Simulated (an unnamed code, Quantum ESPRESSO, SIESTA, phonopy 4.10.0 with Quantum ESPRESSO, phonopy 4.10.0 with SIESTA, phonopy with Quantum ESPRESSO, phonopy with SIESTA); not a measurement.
**ScF3 (Pm-3m): zone-centre modes from displaced atoms**

Aim: the zone-centre modes of ScF3 (Pm-3m) from the forces on displaced atoms, in more than one program.

Method: DFT LDA, plane waves, GBRV ultrasoft pseudopotentials (first level), in Quantum ESPRESSO 7.5.

**1. Starting point**

The structure is cubic, space group Pm-3m (No. 221). The conventional cell has a = 4.012 Å, b = 4.012 Å, c = 4.012 Å, α = 90.00°, β = 90.00°, γ = 90.00°. Nearest to Sc lie 6 F at 2.01 Å. F has 2 Sc at 2.01 Å nearest. Farther neighbours and most contacts between anions are not listed.

**2. A probe with smearing**

A cheap run with smearing and empty bands tells whether the crystal has a gap, which sets the smearing width and the k meshes later on.

This step: DFT LDA, scalar-relativistic, plane waves, PAW; PAW set soft_1 (unnamed code).

input.yaml

```yaml
crystal:
  lattice:
    - [4.01245, 0.0, 0.0]
    - [0.0, 4.01245, 0.0]
    - [0.0, 0.0, 4.01245]
  atoms:
    - { symbol: Sc, position: [0.0, 0.0, 0.0] }
    - { symbol: F, position: [0.5, 0.0, 0.0] }
    - { symbol: F, position: [0.0, 0.5, 0.0] }
    - { symbol: F, position: [0.0, 0.0, 0.5] }
kpoints:
  mp_grid: { grid: [4, 4, 4] }
hamiltonian:
  xc: lda
  pseudopotentials: { kind: paw, paw: { folder: soft_1 }, xc_functional: pbe }
scf:
  occupations: { method: gaussian, width: 0.1 }
output:
  forces: true
  stress: true
  eigenvalues: true
```

The run is started by

```sh
$ dft run input.yaml --threads 4 --pin off --max-ram 9216MiB --backend cpu --events-out ev --progress --plain --runs-dir out
```

The runs that follow: the level's own cell, Quantum ESPRESSO LDA; displaced cells, Quantum ESPRESSO LDA (own cell); from forces to phonons, Quantum ESPRESSO LDA (own cell); relaxing the cell, SIESTA LDA TZP; displaced cells, SIESTA LDA TZP (own cell); force constants by phonopy, SIESTA LDA TZP (own cell); side by side: Quantum ESPRESSO LDA GBRV ultrasoft 45 (own cell) and SIESTA LDA TZP (own cell); forces on displaced atoms, SIESTA LDA SZP; from forces to phonons, SIESTA LDA SZP; the two compared: Quantum ESPRESSO LDA GBRV ultrasoft 45 (own cell) and SIESTA LDA SZP; the ladder. Settings of the main run: X LDA, P GBRV ultrasoft, cutoff 45 Ry, smearing width 0.002 Ry, 6×6×6 k-mesh, own relaxed cell on, 1×1×1 supercell, displacement 0.02 Å, n displaced cells 2.

**Question.** What will these runs give for the highest and lowest optical mode, Quantum ESPRESSO LDA GBRV ultrasoft 45 (own cell); and highest optical zone-centre mode (first level)?

With Quantum ESPRESSO LDA the optical modes of ScF3 at the zone centre run from 125 to 492 cm⁻¹, so it is stable at Γ. Without the LO-TO term the highest polar mode is the transverse one. In the first level's cell, SIESTA LDA SZP misses Quantum ESPRESSO LDA GBRV ultrasoft 45 by 1.8 % of its highest frequency (root mean square). Each in its own relaxed cell, SIESTA LDA TZP misses Quantum ESPRESSO LDA GBRV ultrasoft 45 by 5.3 % of its highest frequency (root mean square).

| Property | Result |
| --- | --- |
| highest and lowest optical mode, Quantum ESPRESSO LDA GBRV ultrasoft 45 (own cell) | 492 and 125 cm⁻¹ |
| highest and lowest optical mode, SIESTA LDA TZP (own cell) | 534 and 113 cm⁻¹ |
| highest and lowest optical mode, SIESTA LDA SZP | 507 and 129 cm⁻¹ |
| highest optical zone-centre mode (no LO-TO term) (first level) | 492.1 cm⁻¹ |

SIESTA LDA TZP (own cell) and SIESTA LDA SZP stand 4.0 % apart by the same measure. No row of the table has an imaginary mode at the zone centre; other wavevectors were not solved. No LO-TO term was added to the displaced-cell results, so polar modes near Γ lack their splitting. These are harmonic frequencies at zero temperature: anharmonic shifts and linewidths and thermal expansion are left out. The unnamed code's run uses PAW files made for PBE under another functional.

Wall times in the study that this comes from, which may hold more runs than are used here (LDA, ScF3, 4 atoms), on 4 threads of AMD EPYC 9R45 (Zen 5), shared host:

| program | run | k-mesh | cutoff | basis | supercell | wall time |
| --- | --- | --- | --- | --- | --- | --- |
| unnamed code | SCF | 4×4×4 | 420 eV | – | – | 0.21 s |

[Host names and launcher messages were left out of these logs when they were recorded.]

[Logs are printed without paths, hosts, clocks, repeated set-up lines and the standing remarks that a program may print on its own settings, such as how far it seeks lower states.]

[Hosts, paths, dates, database ids (printed as entryN), source tags and the programs' standing remarks are cut or masked in the printed files.]
